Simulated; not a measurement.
# KNi2S2: parallel and opposed starts, part 2 of 3

Does KNi2S2 prefer parallel or opposed moments?

Plane-wave spin-polarised DFT; first run at PBE with U = 6 eV on Ni d; each input names its own settings.

So far, largest site moment (μB): step 3 (run 2 (antiferro +−)) 0.986; step 4 (order 3, typed as antiferro q=(0,0,1/2) +−−+) 0.971; step 5 (run 4 (antiferro q=(0,0,1/2) +−+−)) 0.971.

## 6. Start 5: antiferro q=(1/2,1/2,1/2) +−−+

Level of this step: PBE with U = 6 eV on Ni d; plane-wave spin-polarised DFT, collinear, PAW, self-consistent single point; PAW set soft_1.

A self-consistent run from these starting moments shows which magnetic state they lead to.

To compare like with like, the orbital state of the lowest run so far is carried over.

The cell is doubled to 10 atoms to hold this order.

This run holds the same structure in another cell (a 6.952 → 13.904 Å, b 6.952 → 12.829 Å, c 13.904 → 3.791 Å, α 148.4 → 90.0°, β 148.4 → 74.2°, γ 45.4 → 22.7°).

input.yaml reads:

```yaml
crystal:
  lattice:
    - [-3.791, 3.791, 12.829]
    - [0.0, 0.0, 12.829]
    - [0.0, 3.791, 0.0]
  atoms:
    - { symbol: K, position: [0.0, 0.0, 0.0] }
    - { symbol: K, position: [0.5, 0.0, 0.0] }
    - { symbol: Ni, position: [0.0, 0.25, 0.5], spin: 2.0 }
    - { symbol: Ni, position: [0.5, 0.25, 0.5], spin: -2.0 }
    - { symbol: Ni, position: [0.5, 0.75, 0.5], spin: -2.0 }
    - { symbol: Ni, position: [0.0, 0.75, 0.5], spin: 2.0 }
    - { symbol: S, position: [0.0, 0.36, 0.0] }
    - { symbol: S, position: [0.5, 0.36, 0.0] }
    - { symbol: S, position: [0.0, 0.64, 0.0] }
    - { symbol: S, position: [0.5, 0.64, 0.0] }
magnetization:
  spin_polarized: true
kpoints:
  mp_grid: { grid: [4, 8, 8] }
hamiltonian:
  xc: pbe
  hubbard:
    occupation_matrices:
      a1_more:
        matrix:
          - [0.9856, -0.0009, 0.0012, -0.002, 0.001]
          - [-0.0009, 0.9863, -0.0017, -0.0064, 0.0001]
          - [0.0012, -0.0017, 0.9538, 0.0001, -0.0048]
          - [-0.002, -0.0064, 0.0001, 0.9752, -0.0003]
          - [0.001, 0.0001, -0.0048, -0.0003, 0.9815]
      a1_less:
        matrix:
          - [0.9823, 0.0111, -0.0035, -0.0101, 0.0003]
          - [0.0111, 0.21, 0.0745, 0.2837, -0.0448]
          - [-0.0035, 0.0745, 0.892, -0.0316, -0.0147]
          - [-0.0101, 0.2837, -0.0316, 0.8453, 0.0184]
          - [0.0003, -0.0448, -0.0147, 0.0184, 0.9687]
      a2_more:
        matrix:
          - [0.9856, -0.0009, 0.0012, -0.002, 0.001]
          - [-0.0009, 0.9863, -0.0017, -0.0064, 0.0001]
          - [0.0012, -0.0017, 0.9538, 0.0001, -0.0048]
          - [-0.002, -0.0064, 0.0001, 0.9752, -0.0003]
          - [0.001, 0.0001, -0.0048, -0.0003, 0.9815]
      a2_less:
        matrix:
          - [0.9823, 0.0111, -0.0035, -0.0101, 0.0003]
          - [0.0111, 0.21, 0.0745, 0.2837, -0.0448]
          - [-0.0035, 0.0745, 0.892, -0.0316, -0.0147]
          - [-0.0101, 0.2837, -0.0316, 0.8453, 0.0184]
          - [0.0003, -0.0448, -0.0147, 0.0184, 0.9687]
    sites:
      - { site: 2, l: d, u_eff: 6.0, starting_ns: [{ spin: up, occupation_matrix: a1_more }, { spin: down, occupation_matrix: a1_less }] }
      - { site: 3, l: d, u_eff: 6.0, starting_ns: [{ spin: up, occupation_matrix: a1_less }, { spin: down, occupation_matrix: a1_more }] }
      - { site: 4, l: d, u_eff: 6.0, starting_ns: [{ spin: up, occupation_matrix: a2_less }, { spin: down, occupation_matrix: a2_more }] }
      - { site: 5, l: d, u_eff: 6.0, starting_ns: [{ spin: up, occupation_matrix: a2_more }, { spin: down, occupation_matrix: a2_less }] }
    projectors: ortho-atomic
  pseudopotentials: { kind: paw, paw: { folder: soft_1 } }
scf:
  occupations: { method: fermi_dirac, width: 0.05 }
  lower_state_search: "off"
checkpoint:
  write: ground.run
  compress: false
  write_wavefunctions: false
  write_every: 100000
```

Command:

```
$ dft run input.yaml --threads 4 --pin off --max-ram 8192MiB --backend cpu --events-out ev --progress --plain --runs-dir out
```

Numbers of over 12 decimals in the logs are rounded to 6 here.

What it wrote:

```text
[...]
Crystal: 10 atoms, lattice volume = 184.374 Å³
Basis set: ecut = 420 eV, 3603 PW (Γ)
Bands: 74, of which v1, the nominal top of the filled ones, is band 57 counted from 1 (56 counted from 0)
Symmetry: 2 space group operations
k-points: 132 of 256
[...]
Starting moments: Σ|m| = 8 μB on 4 of 10 sites
[...]
Free energy (F): -30040.273602 eV
[...]
Internal energy: -30040.233611 eV  (E = F + TS)
E sigma→0 (E₀):  -30040.253606 eV
Entropy (-TS):   -0.039992 eV (-3.999 meV/atom)
Fermi energy:    8.294526 eV
[...]
--- Specified on-site occupations, and those of the state reported ---
  electrons in the specified blocks: 35.1228 specified, 35.1038 found
[...]
Occupation matrices written to <dir>
[key lines of the parts left out:]
SCF converged after 36 iterations
Magnetization: 0.0000 μB (57.0000 up, 57.0000 down)
```

Wall time 82 s (4 threads of Intel Xeon Platinum 8559C (Emerald Rapids), shared host); peak memory 2.7 GiB.

The run ends antiferromagnetic, with moments up to 0.986 μB.

## 7. Start 6: antiferro q=(0,1/2,0) +−+−

To compare like with like, the orbital state of the lowest run so far is carried over.

The cell is doubled to 10 atoms to hold this order.

This run holds the same structure in another cell (a 13.904 → 6.952 Å, b 12.829 → 13.904 Å, c 3.791 → 6.952 Å, α 90.0 → 148.4°, β 74.2 → 148.4°, γ 22.7 → 45.4°).

input.yaml, as its differences from that of step 6:

```diff
@@ -2,16 +2,16 @@
   lattice:
-    - [-3.791, 3.791, 12.829]
-    - [0.0, 0.0, 12.829]
-    - [0.0, 3.791, 0.0]
+    - [-1.8955, 1.8955, 6.4145]
+    - [3.791, -3.791, 12.829]
+    - [1.8955, 1.8955, -6.4145]
   atoms:
     - { symbol: K, position: [0.0, 0.0, 0.0] }
-    - { symbol: K, position: [0.5, 0.0, 0.0] }
-    - { symbol: Ni, position: [0.0, 0.25, 0.5], spin: 2.0 }
-    - { symbol: Ni, position: [0.5, 0.25, 0.5], spin: -2.0 }
-    - { symbol: Ni, position: [0.5, 0.75, 0.5], spin: -2.0 }
-    - { symbol: Ni, position: [0.0, 0.75, 0.5], spin: 2.0 }
-    - { symbol: S, position: [0.0, 0.36, 0.0] }
-    - { symbol: S, position: [0.5, 0.36, 0.0] }
-    - { symbol: S, position: [0.0, 0.64, 0.0] }
-    - { symbol: S, position: [0.5, 0.64, 0.0] }
+    - { symbol: K, position: [0.0, 0.5, 0.0] }
+    - { symbol: Ni, position: [0.75, 0.125, 0.5], spin: 2.0 }
+    - { symbol: Ni, position: [0.75, 0.625, 0.5], spin: -2.0 }
+    - { symbol: Ni, position: [0.25, 0.375, 0.5], spin: 2.0 }
+    - { symbol: Ni, position: [0.25, 0.875, 0.5], spin: -2.0 }
+    - { symbol: S, position: [0.36, 0.18, 0.0] }
+    - { symbol: S, position: [0.36, 0.68, 0.0] }
+    - { symbol: S, position: [0.64, 0.32, 0.0] }
+    - { symbol: S, position: [0.64, 0.82, 0.0] }
 magnetization:
@@ -19,3 +19,3 @@
 kpoints:
-  mp_grid: { grid: [4, 8, 8] }
+  mp_grid: { grid: [8, 4, 8] }
 hamiltonian:
@@ -55,4 +55,4 @@
       - { site: 3, l: d, u_eff: 6.0, starting_ns: [{ spin: up, occupation_matrix: a1_less }, { spin: down, occupation_matrix: a1_more }] }
-      - { site: 4, l: d, u_eff: 6.0, starting_ns: [{ spin: up, occupation_matrix: a2_less }, { spin: down, occupation_matrix: a2_more }] }
-      - { site: 5, l: d, u_eff: 6.0, starting_ns: [{ spin: up, occupation_matrix: a2_more }, { spin: down, occupation_matrix: a2_less }] }
+      - { site: 4, l: d, u_eff: 6.0, starting_ns: [{ spin: up, occupation_matrix: a2_more }, { spin: down, occupation_matrix: a2_less }] }
+      - { site: 5, l: d, u_eff: 6.0, starting_ns: [{ spin: up, occupation_matrix: a2_less }, { spin: down, occupation_matrix: a2_more }] }
     projectors: ortho-atomic
```

What it wrote:

```text
[...]
Crystal: 10 atoms, lattice volume = 184.374 Å³
Basis set: ecut = 420 eV, 3637 PW (Γ), FFT grids on a1+a3, a2+2a3, a3
Bands: 74, of which v1, the nominal top of the filled ones, is band 57 counted from 1 (56 counted from 0)
Symmetry: 2 space group operations
k-points: 132 of 256
[...]
Starting moments: Σ|m| = 8 μB on 4 of 10 sites
[...]
Free energy (F): -30040.376141 eV
[...]
Internal energy: -30040.343249 eV  (E = F + TS)
E sigma→0 (E₀):  -30040.359695 eV
Entropy (-TS):   -0.032892 eV (-3.289 meV/atom)
Fermi energy:    8.278691 eV
[...]
--- Specified on-site occupations, and those of the state reported ---
  electrons in the specified blocks: 35.1228 specified, 35.1050 found
[...]
Occupation matrices written to <dir>
[key lines of the parts left out:]
SCF converged after 36 iterations
Magnetization: 0.0000 μB (57.0000 up, 57.0000 down)
```

Elapsed: 82 s, on 4 threads; peak memory 2.6 GiB.

The run ends antiferromagnetic, with moments up to 1.04 μB.

## 8. Start 7: antiferro q=(0,0,1/2) +−+−

The same order again, its shells started from the orbital state of the lowest run.

input.yaml reads:

```yaml
crystal:
  lattice:
    - [-1.8955, 1.8955, 6.4145]
    - [1.8955, -1.8955, 6.4145]
    - [3.791, 3.791, -12.829]
  atoms:
    - { symbol: K, position: [0.0, 0.0, 0.0] }
    - { symbol: K, position: [0.0, 0.0, 0.5] }
    - { symbol: Ni, position: [0.75, 0.25, 0.25], spin: 2.0 }
    - { symbol: Ni, position: [0.75, 0.25, 0.75], spin: -2.0 }
    - { symbol: Ni, position: [0.25, 0.75, 0.25], spin: 2.0 }
    - { symbol: Ni, position: [0.25, 0.75, 0.75], spin: -2.0 }
    - { symbol: S, position: [0.36, 0.36, 0.0] }
    - { symbol: S, position: [0.36, 0.36, 0.5] }
    - { symbol: S, position: [0.64, 0.64, 0.0] }
    - { symbol: S, position: [0.64, 0.64, 0.5] }
magnetization:
  spin_polarized: true
kpoints:
  mp_grid: { grid: [8, 8, 4] }
hamiltonian:
  xc: pbe
  hubbard:
    occupation_matrices:
      a1_more:
        matrix:
          - [0.9874, -0.0002, 0.0, 0.0001, 0.0]
          - [-0.0002, 0.9869, 0.0, -0.0044, 0.0]
          - [0.0, 0.0, 0.966, 0.0, -0.0012]
          - [0.0001, -0.0044, 0.0, 0.982, 0.0]
          - [0.0, 0.0, -0.0012, 0.0, 0.9839]
      a1_less:
        matrix:
          - [0.9764, -0.0229, 0.0, -0.0017, 0.0]
          - [-0.0229, 0.2811, 0.0009, 0.3486, -0.0008]
          - [0.0, 0.0009, 0.891, -0.0006, -0.0272]
          - [-0.0017, 0.3486, -0.0006, 0.7537, 0.0004]
          - [0.0, -0.0008, -0.0272, 0.0004, 0.9679]
      a2_more:
        matrix:
          - [0.9874, -0.0002, 0.0, 0.0001, 0.0]
          - [-0.0002, 0.9869, 0.0, -0.0044, 0.0]
          - [0.0, 0.0, 0.966, 0.0, -0.0012]
          - [0.0001, -0.0044, 0.0, 0.982, 0.0]
          - [0.0, 0.0, -0.0012, 0.0, 0.9839]
      a2_less:
        matrix:
          - [0.9764, -0.0229, 0.0, -0.0017, 0.0]
          - [-0.0229, 0.2811, 0.0009, 0.3486, -0.0008]
          - [0.0, 0.0009, 0.891, -0.0006, -0.0272]
          - [-0.0017, 0.3486, -0.0006, 0.7537, 0.0004]
          - [0.0, -0.0008, -0.0272, 0.0004, 0.9679]
    sites:
      - { site: 2, l: d, u_eff: 6.0, starting_ns: [{ spin: up, occupation_matrix: a1_more }, { spin: down, occupation_matrix: a1_less }] }
      - { site: 3, l: d, u_eff: 6.0, starting_ns: [{ spin: up, occupation_matrix: a1_less }, { spin: down, occupation_matrix: a1_more }] }
      - { site: 4, l: d, u_eff: 6.0, starting_ns: [{ spin: up, occupation_matrix: a2_more }, { spin: down, occupation_matrix: a2_less }] }
      - { site: 5, l: d, u_eff: 6.0, starting_ns: [{ spin: up, occupation_matrix: a2_less }, { spin: down, occupation_matrix: a2_more }] }
    projectors: ortho-atomic
  pseudopotentials: { kind: paw, paw: { folder: soft_1 } }
scf:
  occupations: { method: fermi_dirac, width: 0.05 }
  lower_state_search: "off"
checkpoint:
  write: ground.run
  compress: false
  write_wavefunctions: false
  write_every: 100000
```

What it wrote:

```text
[...]
Crystal: 10 atoms, lattice volume = 184.374 Å³
Basis set: ecut = 420 eV, 3609 PW (Γ), FFT grids on a1+a2+a3, a2, −a1+a2
Bands: 74, of which v1, the nominal top of the filled ones, is band 57 counted from 1 (56 counted from 0)
Symmetry: 2 space group operations
k-points: 132 of 256
[...]
Starting moments: Σ|m| = 8 μB on 4 of 10 sites
[...]
Free energy (F): -30040.292257 eV
[...]
Internal energy: -30040.250581 eV  (E = F + TS)
E sigma→0 (E₀):  -30040.271419 eV
Entropy (-TS):   -0.041675 eV (-4.168 meV/atom)
Fermi energy:    8.277831 eV
[...]
--- Specified on-site occupations, and those of the state reported ---
  electrons in the specified blocks: 35.1052 specified, 35.1234 found
[...]
Occupation matrices written to <dir>
[key lines of the parts left out:]
SCF converged after 33 iterations
Magnetization: 0.0000 μB (57.0000 up, 57.0000 down)
```

The job ended after 61 s (4 threads; peak memory 2.6 GiB).

The run ends antiferromagnetic, with moments up to 0.971 μB.

It ends on the same state as the earlier run of this order.

## 9. Run 8 (antiferro q=(0,0,1/2) +−−+)

The same order again, its shells started from the orbital state of the lowest run.

input.yaml, as its differences from that of step 8:

```diff
@@ -10,4 +10,4 @@
     - { symbol: Ni, position: [0.75, 0.25, 0.75], spin: -2.0 }
-    - { symbol: Ni, position: [0.25, 0.75, 0.25], spin: 2.0 }
-    - { symbol: Ni, position: [0.25, 0.75, 0.75], spin: -2.0 }
+    - { symbol: Ni, position: [0.25, 0.75, 0.25], spin: -2.0 }
+    - { symbol: Ni, position: [0.25, 0.75, 0.75], spin: 2.0 }
     - { symbol: S, position: [0.36, 0.36, 0.0] }
@@ -55,4 +55,4 @@
       - { site: 3, l: d, u_eff: 6.0, starting_ns: [{ spin: up, occupation_matrix: a1_less }, { spin: down, occupation_matrix: a1_more }] }
-      - { site: 4, l: d, u_eff: 6.0, starting_ns: [{ spin: up, occupation_matrix: a2_more }, { spin: down, occupation_matrix: a2_less }] }
-      - { site: 5, l: d, u_eff: 6.0, starting_ns: [{ spin: up, occupation_matrix: a2_less }, { spin: down, occupation_matrix: a2_more }] }
+      - { site: 4, l: d, u_eff: 6.0, starting_ns: [{ spin: up, occupation_matrix: a2_less }, { spin: down, occupation_matrix: a2_more }] }
+      - { site: 5, l: d, u_eff: 6.0, starting_ns: [{ spin: up, occupation_matrix: a2_more }, { spin: down, occupation_matrix: a2_less }] }
     projectors: ortho-atomic
```

What it wrote:

```text
[...]
Crystal: 10 atoms, lattice volume = 184.374 Å³
Basis set: ecut = 420 eV, 3609 PW (Γ), FFT grids on a1+a2+a3, a2, −a1+a2
Bands: 74, of which v1, the nominal top of the filled ones, is band 57 counted from 1 (56 counted from 0)
Symmetry: 2 space group operations
k-points: 132 of 256
[...]
Starting moments: Σ|m| = 8 μB on 4 of 10 sites
[...]
Free energy (F): -30040.290827 eV
[...]
Internal energy: -30040.249216 eV  (E = F + TS)
E sigma→0 (E₀):  -30040.270022 eV
Entropy (-TS):   -0.041611 eV (-4.161 meV/atom)
Fermi energy:    8.278149 eV
[...]
--- Specified on-site occupations, and those of the state reported ---
  electrons in the specified blocks: 35.1052 specified, 35.1218 found
[...]
Occupation matrices written to <dir>
[key lines of the parts left out:]
SCF converged after 32 iterations
Magnetization: 0.0000 μB (57.0000 up, 57.0000 down)
```

Elapsed: 57 s, on 4 threads; peak memory 2.6 GiB; 3.7 min of CPU time.

The run ends antiferromagnetic, with moments up to 0.971 μB.

It ends on the same state as the earlier run of this order.

(Continued in part 3 of 3.)

[Logs and program files are shortened in this print: banners, set-up blocks, solver, clock and traceback lines can be left out without a mark of their own.]

[Logs are printed without paths, hosts, clocks, repeated set-up lines and the standing remarks that a program may print on its own settings, such as how far it seeks lower states.]

[Hosts, paths, dates, database ids (printed as entryN), source tags and the programs' standing remarks are cut or masked in the printed files.]

[Where a cell is said to come from a database of computed structures, the database is the Materials Project.]
